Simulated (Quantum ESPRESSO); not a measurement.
# Bands by layer and vacuum level of bilayer GaS, part 4 of 7

How far below the vacuum do the levels of bilayer GaS lie, and where along the normal do they sit?

Quantum ESPRESSO 7.5; DFT, PBEsol, plane waves, ultrasoft GBRV pseudopotentials, scalar-relativistic (the session's first sound run).

So far, gap on the k-mesh (eV): step 3 (relaxation) 1.87; step 4 (self-consistent run) 1.84.

**6. Bands by layer**

The bands are solved at chosen points on the fixed potential, and their plane-wave coefficients give each state's share by layer.

File bands.in:

```
&control
  calculation = 'bands'
  prefix = 'pes'
  outdir = './tmp'
  pseudo_dir = './pp'
  verbosity = 'high'
/
&system
  ibrav = 0
  nat = 8
  ntyp = 2
  ecutwfc = 40.0
  ecutrho = 200.0
  occupations = 'smearing'
  nbnd = 61
  smearing = 'fd'
  degauss = 0.00147
/
&electrons
  conv_thr = 4.8e-08
  mixing_beta = 0.3
  electron_maxstep = 120
  mixing_mode = 'local-TF'
  diago_full_acc = .true.
/
ATOMIC_SPECIES
S 32.0600 s_pbesol_v1.4.uspp.F.UPF
Ga 69.7230 ga_pbesol_v1.4.uspp.F.UPF
CELL_PARAMETERS angstrom
 3.584999900 0.000000000 0.000000000
 -1.792499950 3.104699540 0.000000000
 0.000000000 0.000000000 27.400000080
ATOMIC_POSITIONS crystal
S 0.333333330 0.666666670 0.719914300
Ga 0.666666670 0.333333330 0.680746860
Ga 0.666666670 0.333333330 0.592277780
S 0.333333330 0.666666670 0.553255340
S 0.666666670 0.333333330 0.446744660
Ga 0.333333330 0.666666670 0.407722220
Ga 0.333333330 0.666666670 0.319253140
S 0.666666670 0.333333330 0.280085700
K_POINTS crystal
48
 0.33333333 0.33333333 0.00000000 1
 0.31666667 0.31666667 0.00000000 1
 0.30000000 0.30000000 0.00000000 1
 0.28333333 0.28333333 0.00000000 1
 0.26666667 0.26666667 0.00000000 1
 0.25000000 0.25000000 0.00000000 1
 ! [... 40 more points ...]
 0.36666667 0.26666667 0.00000000 1
 0.35000000 0.30000000 0.00000000 1
```

Run with:

```console
$ OMP_NUM_THREADS=1 mpirun -n 4 pw.x -nk 4 -in bands.in > bands.out
```

What it wrote:

```text
[banner, memory and clock lines left out]
Program PWSCF v.7.5 starts

          URL

     Atomic positions and unit cell read from directory:
     ./tmp/pes.save/

     Message from routine setup:
     using ibrav=0 with symmetry is DISCOURAGED, use correct ibrav instead

     G-vector sticks info

     bravais-lattice index     =            0
     lattice parameter (alat)  =       6.7747  a.u.
     unit-cell volume          =    2058.0499 (a.u.)^3
     number of atoms/cell      =            8
     number of atomic types    =            2
     number of electrons       =       100.00
     number of Kohn-Sham states=           61
     kinetic-energy cutoff     =      40.0000  Ry
     charge density cutoff     =     200.0000  Ry
     Exchange-correlation= SLA  PW   PSX  PSC
                           (   1   4  10   8   0   0   0)

     celldm(1)=   6.774668  celldm(2)=   0.000000  celldm(3)=   0.000000
     celldm(4)=   0.000000  celldm(5)=   0.000000  celldm(6)=   0.000000

     crystal axes: (cart. coord. in units of alat)
               a(1) = (   1.000000   0.000000   0.000000 )
               a(2) = (  -0.500000   0.866025   0.000000 )
               a(3) = (   0.000000   0.000000   7.642957 )

     reciprocal axes: (cart. coord. in units 2 pi/alat)
               b(1) = (  1.000000  0.577351 -0.000000 )
               b(2) = (  0.000000  1.154701  0.000000 )
               b(3) = (  0.000000 -0.000000  0.130839 )

     PseudoPot. # 1 for S  read from file:
     ./pp/s_pbesol_v1.4.uspp.F.UPF
     Pseudo is Ultrasoft + core correction, Zval =  6.0
     Generated by new atomic code, or converted to UPF format
     Using radial grid of  907 points,  6 beta functions with:
                l(1) =   0
                l(2) =   0
                l(3) =   1
                l(4) =   1
                l(5) =   2
                l(6) =   2
     Q(r) pseudized with  8 coefficients,  rinner =    1.300   1.300   1.300
                                                       1.300   1.300

     PseudoPot. # 2 for Ga read from file:
     ./pp/ga_pbesol_v1.4.uspp.F.UPF
     Pseudo is Ultrasoft + core correction, Zval = 19.0
     Generated by new atomic code, or converted to UPF format
     Using radial grid of  871 points,  6 beta functions with:
                l(1) =   0
                l(2) =   0
                l(3) =   1
                l(4) =   1
                l(5) =   2
                l(6) =   2
     Q(r) pseudized with  8 coefficients,  rinner =    1.250   1.250   1.250
                                                       1.250   1.250

     atomic species   valence    mass     pseudopotential
     S                 6.00    32.06000     S ( 1.00)
     Ga               19.00    69.72300     Ga( 1.00)

     12 Sym. Ops., with inversion, found

                                    s                        frac. trans.

      isym =  1     identity

 cryst.   s( 1) = (     1          0          0      )
                  (     0          1          0      )
                  (     0          0          1      )

 cart.    s( 1) = (  1.0000000  0.0000000  0.0000000 )
                  (  0.0000000  1.0000000  0.0000000 )
                  (  0.0000000  0.0000000  1.0000000 )

      isym =  2     180 deg rotation - cart. axis [1,0,0]

 cryst.   s( 2) = (     1          0          0      )
                  (    -1         -1          0      )
                  (     0          0         -1      )

 cart.    s( 2) = (  1.0000000  0.0000000  0.0000000 )
                  (  0.0000000 -1.0000000  0.0000000 )
                  (  0.0000000  0.0000000 -1.0000000 )

      isym =  3     120 deg rotation - cryst. axis [0,0,1]

 cryst.   s( 3) = (     0          1          0      )
                  (    -1         -1          0      )
                  (     0          0          1      )

 cart.    s( 3) = ( -0.5000000 -0.8660258  0.0000000 )
                  (  0.8660250 -0.5000000  0.0000000 )
                  (  0.0000000  0.0000000  1.0000000 )

      isym =  4     120 deg rotation - cryst. axis [0,0,-1]

 cryst.   s( 4) = (    -1         -1          0      )
                  (     1          0          0      )
                  (     0          0          1      )

 cart.    s( 4) = ( -0.5000000  0.8660258  0.0000000 )
                  ( -0.8660250 -0.5000000  0.0000000 )
                  (  0.0000000  0.0000000  1.0000000 )

      isym =  5     180 deg rotation - cryst. axis [0,1,0]

 cryst.   s( 5) = (    -1         -1          0      )
[...]
cart.    s( 5) = ( -0.5000000 -0.8660258  0.0000000 )
[...]
isym =  6     180 deg rotation - cryst. axis [1,1,0]

 cryst.   s( 6) = (     0          1          0      )
[...]
cart.    s( 6) = ( -0.5000000  0.8660258  0.0000000 )
[...]
isym =  7     inversion

 cryst.   s( 7) = (    -1          0          0      )
[...]
cart.    s( 7) = ( -1.0000000  0.0000000  0.0000000 )
[...]
isym =  8     inv. 180 deg rotation - cart. axis [1,0,0]

 cryst.   s( 8) = (    -1          0          0      )
[...]
cart.    s( 8) = ( -1.0000000  0.0000000  0.0000000 )
[...]
isym =  9     inv. 120 deg rotation - cryst. axis [0,0,1]

 cryst.   s( 9) = (     0         -1          0      )
[...]
cart.    s( 9) = (  0.5000000  0.8660258  0.0000000 )
[...]
isym = 10     inv. 120 deg rotation - cryst. axis [0,0,-1]

 cryst.   s(10) = (     1          1          0      )
[...]
cart.    s(10) = (  0.5000000 -0.8660258  0.0000000 )
[...]
isym = 11     inv. 180 deg rotation - cryst. axis [0,1,0]

 cryst.   s(11) = (     1          1          0      )
                  (     0         -1          0      )
                  (     0          0          1      )

 cart.    s(11) = (  0.5000000  0.8660258  0.0000000 )
                  (  0.8660250 -0.5000000  0.0000000 )
                  (  0.0000000  0.0000000  1.0000000 )

      isym = 12     inv. 180 deg rotation - cryst. axis [1,1,0]

 cryst.   s(12) = (     0         -1          0      )
                  (    -1          0          0      )
                  (     0          0          1      )

 cart.    s(12) = (  0.5000000 -0.8660258  0.0000000 )
                  ( -0.8660250 -0.5000000  0.0000000 )
                  (  0.0000000  0.0000000  1.0000000 )

   Cartesian axes

     site n.     atom                  positions (alat units)
         1        S      tau(   1) = (  -0.0000000   0.5773500   5.5022740  )
[...]
k(   14) = (   0.1166667   0.2020727   0.0000000), wk =   0.0416667
        k(   15) = (   0.1000000   0.1732052   0.0000000), wk =   0.0416667
        k(   16) = (   0.0833333   0.1443376   0.0000000), wk =   0.0416667
[...]
cryst. coord.
[...]
k(   41) = (   0.4666667   0.0666667   0.0000000), wk =   0.0416667
        k(   42) = (   0.4500000   0.1000000   0.0000000), wk =   0.0416667
        k(   43) = (   0.4333333   0.1333333   0.0000000), wk =   0.0416667
        k(   44) = (   0.4166667   0.1666667   0.0000000), wk =   0.0416667
        k(   45) = (   0.4000000   0.2000000   0.0000000), wk =   0.0416667
        k(   46) = (   0.3833333   0.2333333   0.0000000), wk =   0.0416667
        k(   47) = (   0.3666667   0.2666667   0.0000000), wk =   0.0416667
        k(   48) = (   0.3500000   0.3000000   0.0000000), wk =   0.0416667

     Dense  grid:    98321 G-vectors     FFT dimensions: (  32,  32, 240)

     Smooth grid:    70463 G-vectors     FFT dimensions: (  27,  27, 216)

     Dynamical RAM for                 wfc:       8.18 MB

     Dynamical RAM for     wfc (w. buffer):       8.18 MB

     Dynamical RAM for           str. fact:       3.00 MB

     Dynamical RAM for           local pot:       0.00 MB

     Dynamical RAM for          nlocal pot:      19.32 MB

     Dynamical RAM for                qrad:       2.27 MB

     Dynamical RAM for          rho,v,vnew:      10.13 MB

     Dynamical RAM for           G-vectors:       6.16 MB

     Dynamical RAM for          h,s,v(r/c):       0.68 MB

     Dynamical RAM for          <psi|beta>:       0.13 MB

     Dynamical RAM for                 psi:      16.37 MB

     Dynamical RAM for                hpsi:      16.37 MB

     Dynamical RAM for                spsi:      16.37 MB

     Dynamical RAM for      wfcinit/wfcrot:      16.45 MB

     Dynamical RAM for           addusdens:      72.39 MB

     Check: negative core charge=   -0.000001

     The potential is recalculated from file :
     ./tmp/pes.save/charge-density

     negative rho (up, down):  4.007E-04 0.000E+00
     Starting wfcs are   64 randomized atomic wfcs

     Band Structure Calculation
     Davidson diagonalization with overlap

     Computing kpt #:     1  of    12 on this pool

     Computing kpt #:     2  of    12 on this pool

     Computing kpt #:     3  of    12 on this pool

     Computing kpt #:     4  of    12 on this pool

     Computing kpt #:     5  of    12 on this pool

     Computing kpt #:     6  of    12 on this pool

     Computing kpt #:     7  of    12 on this pool

     Computing kpt #:     8  of    12 on this pool

     Computing kpt #:     9  of    12 on this pool

     Computing kpt #:    10  of    12 on this pool

     Computing kpt #:    11  of    12 on this pool

     Computing kpt #:    12  of    12 on this pool
     c_bands:  1 eigenvalues not converged

     ethr =  4.80E-11,  avg # of iterations = 73.6

     End of band structure calculation

          k = 0.3333 0.5774 0.0000 (  8817 PWs)   bands (ev):

   -92.6371 -92.6370 -92.6370 -92.6370 -92.6180 -92.6180 -92.6179 -92.6179
   -92.5978 -92.5978 -92.5724 -92.5724 -13.6127 -13.6127 -13.5377 -13.5377
   -13.3852 -13.3852 -13.3257 -13.3252 -13.2325 -13.2325 -13.2023 -13.2022
   -13.1836 -13.1835 -13.1042 -13.1037 -13.0924 -13.0924 -12.9410 -12.9410
   -10.6506 -10.6506 -10.5253 -10.5253  -5.9508  -5.9508  -5.0654  -5.0654
    -3.6230  -3.4657  -3.1688  -3.0202  -1.5652  -1.5652  -0.9462  -0.9462
    -0.4706  -0.4706   3.2407   3.5957   4.7434   4.7434   5.8101   5.8101
     6.1655   6.9453   8.0639   8.0639   8.9395

          k = 0.3167 0.5485 0.0000 (  8827 PWs)   bands (ev):

   -92.6371 -92.6371 -92.6370 -92.6370 -92.6180 -92.6180 -92.6179 -92.6179
   -92.5978 -92.5978 -92.5724 -92.5724 -13.6131 -13.6120 -13.5377 -13.5371
   -13.3853 -13.3852 -13.3254 -13.3248 -13.2332 -13.2332 -13.2018 -13.2017
   -13.1835 -13.1834 -13.1052 -13.1047 -13.0915 -13.0914 -12.9412 -12.9412
   -10.6736 -10.6509 -10.5395 -10.5300  -5.9591  -5.9389  -5.0734  -5.0546
    -3.5905  -3.4338  -3.1355  -2.9876  -1.6959  -1.4898  -0.9577  -0.9366
    -0.4932  -0.4188   3.2666   3.6155   4.7012   4.7652   5.7439   5.8597
     6.1965   6.9529   7.9828   7.9851   8.8093

          k = 0.3000 0.5196 0.0000 (  8807 PWs)   bands (ev):

   -92.6371 -92.6371 -92.6370 -92.6369 -92.6180 -92.6180 -92.6178 -92.6178
   -92.5978 -92.5977 -92.5724 -92.5724 -13.6130 -13.6108 -13.5368 -13.5356
[...]
6.2774   6.9712   7.7977   7.8343   8.6537

          k = 0.2833 0.4907 0.0000 (  8785 PWs)   bands (ev):

[...]
6.3864   6.9860   7.5955   7.6597   8.5290

          k = 0.2667 0.4619 0.0000 (  8791 PWs)   bands (ev):

[...]
6.5021   6.9810   7.4078   7.4866   8.4503

          k = 0.2500 0.4330 0.0000 (  8775 PWs)   bands (ev):

[...]
6.6087   6.9488   7.2456   7.3272   8.1932

          k = 0.2333 0.4041 0.0000 (  8783 PWs)   bands (ev):

[...]
6.6988   6.8945   7.1131   7.1865   7.8813

          k = 0.2167 0.3753 0.0000 (  8775 PWs)   bands (ev):

[...]
6.7692   6.8315   7.0132   7.0652   7.5929

          k = 0.2000 0.3464 0.0000 (  8745 PWs)   bands (ev):

[...]
6.7738   6.7978   6.9561   6.9626   7.3507

          k = 0.1833 0.3175 0.0000 (  8779 PWs)   bands (ev):

[...]
6.7329   6.7600   6.8771   6.8967   7.2306

          k = 0.1667 0.2887 0.0000 (  8793 PWs)   bands (ev):

[...]
6.6978   6.7101   6.7535   6.8147   7.2751

          k = 0.1500 0.2598 0.0000 (  8779 PWs)   bands (ev):

[...]
6.6085   6.6462   6.6762   6.8019   7.3648

          k = 0.1333 0.2309 0.0000 (  8777 PWs)   bands (ev):

[...]
6.5109   6.6193   6.6306   6.8165   7.3552

          k = 0.1167 0.2021 0.0000 (  8781 PWs)   bands (ev):

[...]
6.4743   6.5975   6.6057   6.8027   7.2495

          k = 0.1000 0.1732 0.0000 (  8781 PWs)   bands (ev):

[...]
6.4985   6.5575   6.5660   6.7665   7.1010

          k = 0.0833 0.1443 0.0000 (  8765 PWs)   bands (ev):

[...]
6.4534   6.4779   6.5686   6.7727   6.9774

[...]
k = 0.4667 0.3464 0.0000 (  8816 PWs)   bands (ev):

[...]
5.6175   5.7997   6.4485   6.5657   8.5545

          k = 0.4500 0.3753 0.0000 (  8818 PWs)   bands (ev):

[...]
5.6450   5.9382   6.3650   6.3998   8.3455

          k = 0.4333 0.4041 0.0000 (  8810 PWs)   bands (ev):

[...]
5.8449   6.0974   6.3009   6.4103   8.0476

          k = 0.4167 0.4330 0.0000 (  8806 PWs)   bands (ev):

[...]
6.1669   6.3077   6.4794   6.5487   7.8437

          k = 0.4000 0.4619 0.0000 (  8819 PWs)   bands (ev):

[...]
6.4335   6.6053   6.6605   6.9261   7.8348

          k = 0.3833 0.4907 0.0000 (  8811 PWs)   bands (ev):

[...]
6.3992   6.8381   7.0935   7.3509   8.0667

          k = 0.3667 0.5196 0.0000 (  8803 PWs)   bands (ev):

[...]
-0.5046  -0.3754   3.3424   3.6596   4.6013   4.7641   5.7093   5.8624
     6.2895   6.9370   7.5467   7.7426   8.4387

          k = 0.3500 0.5485 0.0000 (  8817 PWs)   bands (ev):

   -92.6371 -92.6371 -92.6370 -92.6370 -92.6180 -92.6180 -92.6179 -92.6179
   -92.5977 -92.5977 -92.5724 -92.5724 -13.6132 -13.6122 -13.5377 -13.5372
   -13.3853 -13.3852 -13.3253 -13.3248 -13.2333 -13.2333 -13.2016 -13.2016
   -13.1835 -13.1833 -13.1053 -13.1048 -13.0914 -13.0913 -12.9412 -12.9412
   -10.6710 -10.6504 -10.5378 -10.5292  -5.9619  -5.9432  -5.0776  -5.0591
    -3.5888  -3.4323  -3.1330  -2.9849  -1.6803  -1.4953  -0.9587  -0.9373
    -0.4937  -0.4269   3.2669   3.6139   4.6909   4.7676   5.7556   5.8505
     6.1987   6.9496   7.9116   7.9983   8.7955

     XML data file, pseudopotentials, collected wavefunctions

                                        0.00s GPU  (     873 calls)
```

Run time: 3.5 min. Hardware: 4 MPI ranks of Arm Neoverse V1, shared host.

A(k,E), total over k along the path and E. Zero: valence-band maximum.

Values in eV⁻¹, 12 rows by 16 columns, each cell a mean:
```
2.7 1.7 1.1 2.0 2.4 3.3 3.9 3.8 3.6 3.0 4.0 3.1 2.3 4.3 3.6 2.9
1.8 2.5 2.8 3.2 3.6 2.5 0.7 1.5 1.8 0.5 0.2 1.0 1.6 0.8 1.2 1.9
1.1 1.9 1.8 0.9 0.6 1.9 2.3 2.0 2.1 3.4 3.0 2.0 1.5 2.8 2.6 1.2
1.0 0.2 0.1 0.0 0.1 0.1 0.8 0.3 0.1 0.1 0.8 1.7 2.3 0.9 0.2 1.0
0.0 0.0 0.0 0.1 0.1 0.1 0.1 0.1 0.1 0.1 0.1 0.1 0.1 0.0 0.0 0.0
0.1 0.1 0.6 1.9 2.0 1.8 1.6 1.7 1.8 1.8 1.0 0.1 0.1 0.1 0.1 0.1
1.9 2.1 1.3 0.2 1.7 5.2 7.7 6.4 3.4 1.4 1.1 1.8 1.6 1.8 1.9 1.8
3.5 2.0 2.3 4.3 4.3 2.7 0.2 1.2 3.4 3.4 5.1 5.5 5.7 3.9 2.8 3.6
0.7 2.9 4.4 2.9 2.4 1.1 1.1 1.0 1.7 2.3 1.5 1.3 1.8 3.7 2.6 0.8
3.7 2.5 0.9 1.7 1.4 0.8 1.1 1.0 1.0 2.1 1.3 0.8 0.2 0.2 2.1 3.6
0.3 0.5 1.9 0.9 0.1 0.1 0.1 0.1 0.1 0.3 1.7 0.4 0.1 0.1 0.1 0.2
1.8 2.3 1.8 1.8 1.7 1.8 1.8 1.8 1.8 1.7 1.9 2.2 2.0 1.9 2.0 1.8
```
Columns: k along the path (Å⁻¹) from 0 to 2.76; rows upwards: E (eV) from -6.93 to 5.24.

A(k,E), top over k along the path and E. Zero: valence-band maximum.

Ten even steps from '_' (0.01 eV⁻¹) to '@' (3.09 eV⁻¹), each cell a mean:
```
......__________..::::--==--::::========::______..--==......
::::::......::::::::::......::::______..--==--------::::::::
______..........::::..________..____________......__________
::..::::::----==--....::..::::::==::..______________..::::::
____..::..________..::............::----::........::::..____
::....________________..::..__________::::--------::....::::
______________________________________________..____________
____________________________________________________________
____________________________________________________________
________________..................__________________________
__________::::::........__..........::..____________________
____..::..__________::**@@##--..________::..________________
::::::__________--==**==..--++====--..____..::::::::::::::::
==--::::....--++::==::______..==..::==**++++====--::::::--==
::....__::++++::--..__________..--....::::::----====::..::::
____..--++--..::..__..............::..______......::::..____
__..----::....__::..............::..........______..::::..__
==--::________::__________________::..________________..--==
__________....______________________....____________________
________::..__________________________....__________________
::::::::____..::......______..........____::..____....::::::
______..::..________............______..::....::::....______
```
Columns: k along the path (Å⁻¹) from 0 to 2.76; rows upwards: E (eV) from -6.93 to 5.24.

A(k,E), middle over k along the path and E. Zero: valence-band maximum.

Values in eV⁻¹, 12 rows by 16 columns, each cell a mean:
```
0.7 0.4 0.2 0.5 0.7 0.8 1.0 0.9 1.0 0.8 1.1 0.9 0.7 1.3 1.0 0.7
0.5 0.7 0.8 1.0 1.1 0.8 0.3 0.6 0.6 0.2 0.1 0.3 0.5 0.3 0.4 0.6
0.2 0.4 0.4 0.2 0.2 0.7 0.9 0.8 0.7 1.0 0.9 0.6 0.4 0.8 0.7 0.2
0.2 0.0 0.0 0.0 0.0 0.0 0.3 0.1 0.0 0.0 0.2 0.6 0.8 0.3 0.0 0.2
0.0 0.0 0.0 0.0 0.0 0.0 0.0 0.0 0.0 0.0 0.0 0.0 0.0 0.0 0.0 0.0
0.0 0.0 0.2 0.6 0.6 0.6 0.6 0.6 0.6 0.6 0.3 0.0 0.0 0.0 0.0 0.0
0.5 0.5 0.4 0.1 0.7 2.2 3.4 2.7 1.4 0.6 0.3 0.5 0.4 0.4 0.5 0.5
1.1 0.7 0.8 1.7 1.7 1.2 0.1 0.5 1.3 1.4 2.0 2.3 2.4 1.6 0.9 1.1
0.3 1.1 1.6 1.0 1.1 0.4 0.3 0.3 0.8 0.7 0.4 0.3 0.6 1.4 1.0 0.3
1.5 1.0 0.4 0.8 0.6 0.3 0.4 0.3 0.4 0.9 0.5 0.3 0.1 0.1 0.8 1.5
0.1 0.2 0.7 0.3 0.0 0.0 0.0 0.0 0.0 0.1 0.7 0.2 0.0 0.0 0.0 0.1
0.7 0.9 0.5 0.4 0.3 0.3 0.3 0.3 0.3 0.4 0.5 0.8 0.8 0.8 0.8 0.7
```
Columns: k along the path (Å⁻¹) from 0 to 2.76; rows upwards: E (eV) from -6.93 to 5.24.

(Continued in part 5 of 7.)

[Logs are printed without paths, hosts, clocks, repeated set-up lines and the standing remarks that a program may print on its own settings, such as how far it seeks lower states.]

[Hosts, paths, dates, database ids (printed as entryN), source tags and the programs' standing remarks are cut or masked in the printed files.]

[Maps of the electrostatic potential energy from the unnamed code leave out the sawtooth potential of an applied field or a dipole correction, so their vacuum need not be flat; work functions include it.]
